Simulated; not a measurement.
# CaTiO3 (I4/mcm): the gap up the ladder of methods

What gap does each level of theory give for CaTiO3 (I4/mcm), and in what time?

Method: density functionals, hybrids and G0W0, plane waves, PAW.

In doubt: masses and optical values from hybrid runs of this build are listed as unsure (step 6), which bears on the screening that GW takes from such a start.

## (1) Set-up

Symmetry: I4/mcm, No. 140, tetragonal system. The conventional cell has a = 5.498 Å, b = 5.498 Å, c = 7.783 Å, α = 90.00°, β = 90.00°, γ = 90.00°. Ca has 12 O at 2.63 to 2.87 Å nearest. Nearest to Ti lie 6 O at 1.95 Å. Nearest to O lie 2 Ti at 1.95 Å and 4 Ca at 2.75 Å. Nearest to O lie 2 Ti at 1.95 Å and 4 Ca at 2.63 to 2.87 Å. Farther neighbours and most contacts between anions are not listed.

The cell and positions come from the Crystallography Open Database and are kept as given unless a step says otherwise. The default PAW set here is soft_2. Its files were made with PBE.

## (2) LDA on the 6×6×6 mesh

Levels along a band path and on the mesh show where this functional puts the band edges.

This step: DFT, LDA, plane waves, PAW.

Contents of input.yaml:

```yaml
crystal:
  lattice:
    - [-2.7492, 2.7492, 3.8914]
    - [2.7492, -2.7492, 3.8914]
    - [2.7492, 2.7492, -3.8914]
  atoms:
    - { symbol: Ca, position: [0.75, 0.25, 0.5] }
    - { symbol: Ca, position: [0.25, 0.75, 0.5] }
    - { symbol: Ti, position: [0.0, 0.0, 0.0] }
    - { symbol: Ti, position: [0.5, 0.5, 0.0] }
    - { symbol: O, position: [0.25, 0.25, 0.0] }
    - { symbol: O, position: [0.75, 0.75, 0.0] }
    - { symbol: O, position: [0.7284, 0.2284, 0.9568] }
    - { symbol: O, position: [0.2284, 0.2716, 0.5] }
    - { symbol: O, position: [0.2716, 0.7716, 0.0432] }
    - { symbol: O, position: [0.7716, 0.7284, 0.5] }
kpoints:
  mp_grid: { grid: [6, 6, 6] }
  band_path:
    path:
      - [[0.0, 0.0, 0.0], [0.0, 0.0, 0.5], [0.25, 0.25, 0.25], [0.0, 0.5, 0.0], [0.0, 0.0, 0.0], [0.5, 0.5, -0.5], [0.37477884, 0.62522116, -0.37477884]]
      - [[-0.37477884, 0.37477884, 0.37477884], [0.0, 0.0, 0.0]]
      - [[0.0, 0.0, 0.5], [-0.24955767, 0.24955767, 0.5]]
      - [[0.5, 0.5, -0.24955767], [0.5, 0.5, -0.5]]
    npoints: 10
hamiltonian:
  xc: lda
scf:
  occupations: { method: fermi_dirac, width: 0.02 }
  n_extra_bands: 7
output:
  eigenvalues: true
  write_density: true
  write_potential: true
  elf: true
  volumetric_format: npy
```

On the command line:

```
> dft run input.yaml --threads 3 --pin off --max-ram 64512MiB --backend cuda --events-out ev --progress --plain --runs-dir out --devices 1 --max-vram 24GiB  # rebuilt from the run's record
```

Numbers of over 12 decimals in the logs are rounded to 6 here.

Output:

```text
scf.n_extra_bands = 7 over 40 filled bands (N_el = 80.0): the run solves 47 bands
GPUs: using 1 of 1 available (devices: 1).
Engine: dft, x86_64-unknown-linux-gnu
Pseudopotentials: kind: paw
Pseudopotential: Ca, paw, valence charge 10, recommended cutoff 420 eV (normal), Ca.paw
Pseudopotential: Ti, paw, valence charge 12, recommended cutoff 420 eV (normal), Ti.paw
Pseudopotential: O, paw, valence charge 6, recommended cutoff 420 eV (normal), O.paw
Functional definition: SPW92
  exchange = slater_x
  correlation = pw_c
device memory: the entry about to start is reckoned to put 2.5 GiB on a device that reports 68.0 GiB free (of which the cap on the GPU budget leaves the run 24.0 GiB)
GPU FFT provider: cuFFT
GPU libraries: cuBLAS 13.8.2, cuFFT 12.4.0, cuSOLVER 12.3.4
Crystal: 10 atoms, lattice volume = 117.646 Å³
Basis set: ecut = 420 eV, 2277 PW (Γ)
Bands: 47, of which v1, the nominal top of the filled ones, is band 40 counted from 1 (39 counted from 0)
Symmetry: 16 space group operations
Space group: I4/mcm (ITA 140), of the structure as read, at distance tolerance 4.9e-5 Å
k-points: 30 of 216
Non-local potential: Ca, projectors of the file, l = 0: 3, l = 1: 2, l = 2: 2
Non-local potential: Ti, projectors of the file, l = 0: 3, l = 1: 2, l = 2: 3, l = 3: 1
Non-local potential: O, projectors of the file, l = 0: 2, l = 1: 2, l = 2: 1
PAW form: soft (Blöchl's): semilocal exchange-correlation on the pseudo side does not see the compensation charge
PAW frozen core: Ca, regenerated for the run's functional, and the local potential with it (the file was generated under x = pbe(κ = 0.804, μ = 0.219515), c = pbe(β = 0.066725))
PAW frozen core: Ti, regenerated for the run's functional, and the local potential with it (the file was generated under x = pbe(κ = 0.804, μ = 0.219515), c = pbe(β = 0.066725))
PAW frozen core: O, regenerated for the run's functional, and the local potential with it (the file was generated under x = pbe(κ = 0.804, μ = 0.219515), c = pbe(β = 0.066725))
PAW one-centre angular grid: Ca, 110 points (default); XC on 64 Gauss nodes
PAW one-centre angular grid: Ti, 590 points (default); XC on 64 Gauss nodes
PAW one-centre angular grid: O, 110 points (default); XC on 64 Gauss nodes
Initial density: superposition of atomic densities (neutral atoms: chi_scale 0, normalization atom), corrected by the library's trained network
Initial wavefunctions: pseudopotential atomic-orbital guess
GPU buffer pool allocated for 64000 grid points (all kernels)
GPU transforms: local potential and band sums: pruned to the plane-wave sphere, on 40×40×40
Functional: x = slater, c = lda
SCF iter   1: F=—  HF=-11794.521485 eV  |F-HF|=—  |Δ(HF+E_count)|=         —  Δρ=2.03e-2  dr2=4.64e-1  ethr=1.77e-3  ⟨swp⟩=14.2  Hψ=7125  notcnv=0
preconditioner: auto → Resta (q_TF=auto, 2.558 Å⁻¹)  ε∞=5.7  [insulator: Δε(μ)=1.600 eV  Ē_g=12.215 eV  σ=0.020 eV  W_gap=1.00  n_scr=26 (ndim 8)  ℏωp=26.5 eV  f_vac=0.001  D(μ)=0.00/eV (n_scr^D=0)  ε∞_Penn≈5.7]
SCF iter   2: F=—  HF=-11794.427652 eV  |F-HF|=—  |Δ(HF+E_count)|=   9.38e-2  Δρ=5.15e-3  dr2=3.19e-2  ethr=5.80e-4  ⟨swp⟩=2.6  Hψ=2386  notcnv=0  defer=30
SCF iter   3: F=—  HF=-11794.421609 eV  |F-HF|=—  |Δ(HF+E_count)|=   6.04e-3  Δρ=1.97e-3  dr2=3.53e-3  ethr=3.99e-5  ⟨swp⟩=2.0  Hψ=2078  notcnv=0  defer=30
SCF iter   4: F=—  HF=-11794.420928 eV  |F-HF|=—  |Δ(HF+E_count)|=   6.81e-4  Δρ=2.12e-4  dr2=2.85e-5  ethr=4.41e-6  ⟨swp⟩=2.1  Hψ=1677  notcnv=0  defer=30
SCF iter   5: F=—  HF=-11794.420663 eV  |F-HF|=—  |Δ(HF+E_count)|=   2.65e-4  Δρ=4.54e-5  dr2=2.45e-6  ethr=3.56e-8  ⟨swp⟩=2.0  Hψ=1827  notcnv=0  defer=30
SCF iter   6: F=—  HF=-11794.420664 eV  |F-HF|=—  |Δ(HF+E_count)|=   6.29e-7  Δρ=9.52e-6  dr2=1.36e-7  ethr=3.06e-9  ⟨swp⟩=2.3  Hψ=1856  notcnv=0  defer=30
SCF iter   7: F=-11794.420664 eV  HF=-11794.420664 eV  |F-HF|=1.06e-8  |Δ(HF+E_count)|=  9.51e-10  Δρ=3.93e-6  dr2=1.45e-8  ethr=1.25e-10  ⟨swp⟩=8.6  Hψ=3877  notcnv=0
SCF 1 converged in 7 iterations: F = -11794.420664 eV  dr2 = 1.45e-8
[...]
device memory: the entry about to start is reckoned to put 6.4 GiB on a device that reports 67.2 GiB free (of which the cap on the GPU budget leaves the run 24.0 GiB)
NSCF: frozen V_eff on 94 k-points, pencils in batches of 32, up to order 208
SCF converged after 7 iterations
Free energy (F): -11794.420664 eV
Harris-Foulkes:  -11794.420664 eV  (|F-HF|=1.06e-8)
Internal energy: -11794.420664 eV  (E = F + TS)
E sigma→0 (E₀):  -11794.420664 eV
Fermi energy:    9.517364 eV
--- Per-component energies (eV) ---
  E_band       = -601.724036
  E_kinetic    = 2141.708236
  E_local      = -4965.300824  (includes V_loc(G=0)·N_el)
  E_nonlocal   = 443.410678
  E_hartree    = 1806.020258
  E_xc         = -902.943181
  E_vxc        = -1148.162191  (∫ρ·V_xc dr)
  E_paw        = -4506.202052  (= ΣΔE_a)
  E_vpaw       = -685.437933  (= ΣTr[D̂ρ^β])
  E_aug_tail   = 0.015250  (compensation charges beyond the density's cutoff)
  E_ewald      = -5812.928791
  E_core_change = 1.799761  (= ΣΔE_core)
  E_smearing   = -0.000000  (= −TS)
  E_closure    = 0.000000  (closes the sum)
  Σ components = -11794.420664   (vs F -11794.420664, Δ=0.00e0)
--- Band table (eV; the first three rows and the last of 30) ---
  k-point 0: bands = [... 36 lower, 8.1743, 8.4543, 8.5797, 8.5797, 10.4429, 10.4429, 10.4490, 12.6994, ... 3 higher]
  k-point 1: bands = [... 36 lower, 8.0375, 8.2260, 8.2625, 8.5790, 10.4754, 11.0032, 11.0245, 12.6789, ... 3 higher]
  k-point 2: bands = [... 36 lower, 7.4911, 7.9153, 7.9230, 8.5461, 10.5509, 11.9228, 11.9406, 12.4190, ... 3 higher]
  k-point 29: bands = [... 36 lower, 6.8804, 7.9201, 7.9201, 8.4649, 10.6221, 12.2838, 12.2838, 12.4762, ... 3 higher]
```

Run time: 7.5 s. Hardware: 1 × NVIDIA H100 80GB HBM3 (shared by 3 runs) with 3 threads of AMD EPYC 7R13 (Zen 3), shared host; peak memory 0.98 GiB; 8.3 s of CPU time.

In the SCF lines HF is the Harris–Foulkes energy and dr2 the Hartree energy of the density residual, in eV; the loop may stop once dr2 is under the threshold and the program's other checks hold. Hψ counts applications of the Hamiltonian.

This step gave:

| Property | Result |
| --- | --- |
| filled bands | 40 |
| gap | 1.860 eV |
| valence top at | k = (0.000, 0.000, 0.100) |
| conduction bottom at | Γ |
| least direct gap | 1.863 eV |

Over mesh and path the gap is 1.860 eV, from k = (0.000, 0.000, 0.100) to k = Γ. The least direct gap found is 1.863 eV, at k = Γ. On the 6×6×6 mesh alone the same run gives 1.863 eV, so that mesh misses an edge of LDA: 1.863 − 1.860 = +0.003 eV.

## (3) HSE06 on the 4×4×4 mesh

HSE06 mixes in a quarter of exact exchange at short range.

This step: DFT, HSE06, plane waves, PAW.

Contents of input.yaml:

```yaml
crystal:
  lattice:
    - [-2.7492, 2.7492, 3.8914]
    - [2.7492, -2.7492, 3.8914]
    - [2.7492, 2.7492, -3.8914]
  atoms:
    - { symbol: Ca, position: [0.75, 0.25, 0.5] }
    - { symbol: Ca, position: [0.25, 0.75, 0.5] }
    - { symbol: Ti, position: [0.0, 0.0, 0.0] }
    - { symbol: Ti, position: [0.5, 0.5, 0.0] }
    - { symbol: O, position: [0.25, 0.25, 0.0] }
    - { symbol: O, position: [0.75, 0.75, 0.0] }
    - { symbol: O, position: [0.7284, 0.2284, 0.9568] }
    - { symbol: O, position: [0.2284, 0.2716, 0.5] }
    - { symbol: O, position: [0.2716, 0.7716, 0.0432] }
    - { symbol: O, position: [0.7716, 0.7284, 0.5] }
kpoints:
  mp_grid: { grid: [4, 4, 4] }
  band_path:
    path:
      - [0.0, 0.0, 0.0]
      - [0.0, 0.0, 0.5]
      - [0.25, 0.25, 0.25]
      - [0.0, 0.5, 0.0]
      - [0.5, 0.5, -0.5]
      - [0.37477884, 0.62522116, -0.37477884]
      - [-0.37477884, 0.37477884, 0.37477884]
      - [-0.24955767, 0.24955767, 0.5]
      - [0.0, 0.0, 0.1]
    npoints: 1
hamiltonian:
  xc: hse06
scf:
  occupations: { method: fixed }
  n_extra_bands: 7
output:
  eigenvalues: true
```

Output:

```text
[...]
GPUs: using 1 of 1 available (devices: 1).
[...]
davidson cushion auto → on  (no smearing: the cushion is to keep the highest requested band from converging to the state above it; pin scf.eigensolver.cushion to override)
[...]
GPU FFT provider: cuFFT
GPU libraries: cuBLAS 13.8.2, cuFFT 12.4.0, cuSOLVER 12.3.4
Crystal: 10 atoms, lattice volume = 117.646 Å³
Basis set: ecut = 420 eV, 2277 PW (Γ)
Bands: 47, of which v1, the nominal top of the filled ones, is band 40 counted from 1 (39 counted from 0)
Symmetry: 16 space group operations
[...]
k-points: 13 of 64
[...]
GPU buffer pool allocated for 64000 grid points (all kernels)
[...]
SCF iter   1: F=—  HF=-12053.770144 eV  |F-HF|=—  |Δ(HF+E_count)|=         —  Δρ=1.88e-3  dr2=1.87e-3  ethr=1.77e-3  ⟨swp⟩=8.2  Hψ=2994  notcnv=0
[...]
NSCF: frozen V_eff on 9 k-points
hybrid SCF converged: 2 outer / 11 inner (+3 warm-up), last move |dexx| = 5.65e-6 eV, tail = 1.37e-7 eV
Stability not checked: this state was not tested for a lower state beside it, because the functional holds exact exchange (a hybrid, or Hartree-Fock), whose exchange loop this test does not read (fock_operator; see scf.lower_state_search)
Free energy (F): -12053.541293 eV
Frozen-core exchange: fock
[...]
Internal energy: -12053.541293 eV  (E = F + TS)
E sigma→0 (E₀):  -12053.541293 eV
Fermi energy:    7.998791 eV
[...]
--- Band table (eV; the first three rows and the last of 13) ---
  k-point 0: bands = [... 36 lower, 7.5441, 7.8666, 7.9988, 7.9988, 11.4122, 11.4122, 11.4258, 13.6324, ... 3 higher]
  k-point 1: bands = [... 36 lower, 7.2891, 7.3156, 7.3272, 7.9792, 11.4902, 12.4896, 12.5135, 13.6061, ... 3 higher]
  k-point 2: bands = [... 36 lower, 6.1809, 7.2169, 7.2361, 7.9437, 11.5762, 13.3823, 13.4235, 13.4383, ... 3 higher]
  k-point 12: bands = [... 36 lower, 6.0626, 7.2703, 7.2703, 7.8718, 11.6055, 13.3744, 13.3744, 13.5956, ... 3 higher]
```

The job ended after 20 s (1 × NVIDIA H100 80GB HBM3 (shared by 3 runs) with 3 threads; peak memory 1.5 GiB; 49 s of CPU time).

This step gave:

| Item | Value |
| --- | --- |
| gap | 3.413 eV |
| valence top at | Γ |
| conduction bottom at | Γ |
| least direct gap | 3.413 eV |
| exact-exchange fraction | 0.25 |

Over mesh and listed points the gap is 3.413 eV, direct, at k = Γ. HSE06 against LDA: 3.413 − 1.860 = +1.553 eV. The runs also differ in mesh (6×6×6 and 4×4×4), and the valence top lies at another k point, so how much of this comes from the functional alone is not known.

## (4) PBE0 on the 4×4×4 mesh

PBE0 mixes in a quarter of exact exchange at all distances.

This step: DFT, PBE0, plane waves, PAW.

Edit input.yaml of step 3 so:

```diff
@@ -31,3 +31,3 @@
 hamiltonian:
-  xc: hse06
+  xc: pbe0
 scf:
```

Output:

```text
[...]
GPUs: using 1 of 1 available (devices: 1).
[...]
GPU FFT provider: cuFFT
GPU libraries: cuBLAS 13.8.2, cuFFT 12.4.0, cuSOLVER 12.3.4
Crystal: 10 atoms, lattice volume = 117.646 Å³
Basis set: ecut = 420 eV, 2277 PW (Γ)
Bands: 47, of which v1, the nominal top of the filled ones, is band 40 counted from 1 (39 counted from 0)
Symmetry: 16 space group operations
[...]
k-points: 13 of 64
[...]
Fermi energy:    7.604121 eV
[...]
--- Band table (eV; the first three rows and the last of 13) ---
  k-point 0: bands = [... 36 lower, 7.1655, 7.4700, 7.6041, 7.6041, 11.7628, 11.7628, 11.7763, 13.9917, ... 3 higher]
  k-point 1: bands = [... 36 lower, 6.8908, 6.9334, 6.9453, 7.5823, 11.8422, 12.8594, 12.8837, 13.9745, ... 3 higher]
  k-point 2: bands = [... 36 lower, 5.7728, 6.8333, 6.8530, 7.5444, 11.9294, 13.7583, 13.8058, 13.8210, ... 3 higher]
  k-point 12: bands = [... 36 lower, 5.6537, 6.8873, 6.8873, 7.4719, 11.9586, 13.7565, 13.7565, 13.9586, ... 3 higher]
[key lines of the parts left out:]
Free energy (F): -12055.047712 eV
```

Elapsed: 45 s, on 1 × NVIDIA H100 80GB HBM3 (shared by 3 runs) with 3 threads; peak memory 1.4 GiB; 80 s of CPU time.

This step gave:

* gap: 4.159 eV
* valence top at: Γ
* conduction bottom at: Γ
* least direct gap: 4.159 eV
* exact-exchange fraction: 0.25

Over mesh and listed points the gap is 4.159 eV, direct, at k = Γ. PBE0 against HSE06: 4.159 − 3.413 = +0.746 eV, with the same mesh, files and cutoff, and both edges at the same k points.

## (5) G0W0@LDA, 4×4×4 mesh, 755 empty bands, screening to 200 eV

G0W0 replaces the xc potential by a self-energy built once from the orbitals of the start. Levels are corrected in the window of bands that the input names, at points of the mesh.

This step: G0W0 on LDA, plane waves, PAW.

Edit input.yaml of step 4 so:

```diff
@@ -18,20 +18,11 @@
   mp_grid: { grid: [4, 4, 4] }
-  band_path:
-    path:
-      - [0.0, 0.0, 0.0]
-      - [0.0, 0.0, 0.5]
-      - [0.25, 0.25, 0.25]
-      - [0.0, 0.5, 0.0]
-      - [0.5, 0.5, -0.5]
-      - [0.37477884, 0.62522116, -0.37477884]
-      - [-0.37477884, 0.37477884, 0.37477884]
-      - [-0.24955767, 0.24955767, 0.5]
-      - [0.0, 0.0, 0.1]
-    npoints: 1
 hamiltonian:
-  xc: pbe0
+  xc: lda
 scf:
   occupations: { method: fixed }
-  n_extra_bands: 7
-output:
-  eigenvalues: true
+gw:
+  n_empty_bands: 755
+  ecut_chi: 200.0
+  qp_bands: [v3, c3]
+  qp_kpoints: band_edges
+  screening: { model: contour_deformation }
```

Output:

```text
GPUs: using 1 of 1 available (devices: 1).
[...]
GPU FFT provider: cuFFT
GPU libraries: cuBLAS 13.8.2, cuFFT 12.4.0, cuSOLVER 12.3.4
Crystal: 10 atoms, lattice volume = 117.646 Å³
Basis set: ecut = 420 eV, 2277 PW (Γ)
Bands: 50, of which v1, the nominal top of the filled ones, is band 40 counted from 1 (39 counted from 0)
Symmetry: 16 space group operations
[...]
k-points: 13 of 64
[...]
1    39      7.9704   -25.9940     4.2017   -21.3735  0.7185     7.5481     7.5516  root
[...]
12    40      8.4661   -25.6536     4.3540   -20.8938  0.7101     8.0568     8.0603  root
    12    41     10.6200   -13.0016    -6.9913   -21.3685  0.7279    12.0393    11.9956  root
    12    42     12.2822   -14.8371    -7.3094   -23.4230  0.6880    13.6128    13.5587  root
    12    43     12.2822   -14.8371    -7.3094   -23.4230  0.6880    13.6128    13.5587  root
[key lines of the parts left out:]
SCF converged after 8 iterations
Free energy (F): -11794.417908 eV
Fermi energy:    8.580790 eV
```

It took 28 s on 1 × NVIDIA H100 80GB HBM3 (shared by 3 runs) with 3 threads; peak memory 2.7 GiB; 53 s of CPU time.

Numbers from this step:

```
bands summed                                    : 795
RPA ε∞ on this mesh (eigenvalues)               : 6.391, 6.391, 6.426
plane waves in the screening matrix             : 749
G0W0 gap over the corrected points              : 3.604 eV
k of the valence top                            : 0, 0, 0
k of the conduction bottom                      : 0, 0, 0
starting gap on the mesh                        : 1.860 eV
Z at the valence top                            : 0.7116
Z at the conduction bottom                      : 0.7351
least direct G0W0 gap over the corrected points : 3.604 eV
```

Over 12 of 13 irreducible mesh points the G0W0 gap is 3.604 eV, direct, at k = Γ. The LDA gap of this run on the mesh is 1.860 eV. The two states that bound the G0W0 gap lie that far apart at the start, so the correction of the gap is 3.604 − 1.860 = +1.744 eV.

## (6) G0W0@HSE06, 4×4×4 mesh, 755 empty bands, screening to 200 eV

This step: G0W0 on HSE06, plane waves, PAW.

Edit input.yaml of step 5 so:

```diff
@@ -19,3 +19,3 @@
 hamiltonian:
-  xc: lda
+  xc: hse06
 scf:
```

Output:

```text
GPUs: using 1 of 1 available (devices: 1).
[...]
GPU FFT provider: cuFFT
GPU libraries: cuBLAS 13.8.2, cuFFT 12.4.0, cuSOLVER 12.3.4
Crystal: 10 atoms, lattice volume = 117.646 Å³
Basis set: ecut = 420 eV, 2277 PW (Γ)
Bands: 50, of which v1, the nominal top of the filled ones, is band 40 counted from 1 (39 counted from 0)
Symmetry: 16 space group operations
[...]
k-points: 13 of 64
[...]
1    38      7.3155   -26.1416     3.8631   -22.2865  0.7649     7.3235     7.3235  root
     1    39      7.3272   -26.1008     3.8471   -22.2609  0.7650     7.3344     7.3344  root
[...]
12    40      7.8718   -25.8725     4.0066   -21.8940  0.7584     7.8998     7.8998  root
    12    41     11.6055   -12.3960    -6.3824   -19.3157  0.7706    12.1464    12.1428  root
    12    42     13.3744   -14.2058    -6.6615   -21.4073  0.7395    13.9192    13.9144  root
    12    43     13.3744   -14.2058    -6.6615   -21.4073  0.7395    13.9192    13.9144  root
[key lines of the parts left out:]
Free energy (F): -12053.541293 eV
Fermi energy:    7.998743 eV
```

Wall time 99 s (1 × NVIDIA H100 80GB HBM3 (shared by 3 runs) with 3 threads); peak memory 3.2 GiB; 2.4 min of CPU time.

Numbers from this step:

```
bands summed                                    : 795
RPA ε∞ on this mesh (eigenvalues)               : 4.353, 4.353, 4.374
plane waves in the screening matrix             : 749
G0W0 gap over the corrected points              : 3.924 eV
k of the valence top                            : 0, 0, 0
k of the conduction bottom                      : 0, 0, 0
starting gap on the mesh                        : 3.413 eV
Z at the valence top                            : 0.7593
Z at the conduction bottom                      : 0.7771
least direct G0W0 gap over the corrected points : 3.924 eV
```

Over 11 of 13 irreducible mesh points the G0W0 gap is 3.924 eV, direct, at k = Γ. The HSE06 gap of this run on the mesh is 3.413 eV. The two states that bound the G0W0 gap lie that far apart at the start, so the correction of the gap is 3.924 − 3.413 = +0.511 eV. G0W0@HSE06 against G0W0@LDA with 795 bands: 3.924 − 3.604 = +0.320 eV, with the same mesh, files and cutoffs, and both edges at the same k points.

(Part 1 of 2 ends here.)

[Paths, hosts, dates, memory and timing lines, banners, echoed tables and standing remarks are left out of the program output.]

[Logs are printed without paths, hosts, clocks, repeated set-up lines and the standing remarks that a program may print on its own settings, such as how far it seeks lower states.]

[Runs of the session that timed out or met a known fault of the program may be left out.]

[Cells called generated may have been cut or substituted from an entry of the Crystallography Open Database or the Materials Project.]

[Hosts, paths, dates, database ids (printed as entryN), source tags and the programs' standing remarks are cut or masked in the printed files.]

[Where an RPA ε∞ is given, it is that of the G0W0 mesh and is not shown converged in it. Names of k-points follow the symmetry that the program found, which can be lower than the space group named. Band edges on a path are those of the sampled points; other points can move an edge, and change direct to indirect where valleys lie close.]

[Hybrid gaps are those of their k-mesh and are not shown converged in it.]
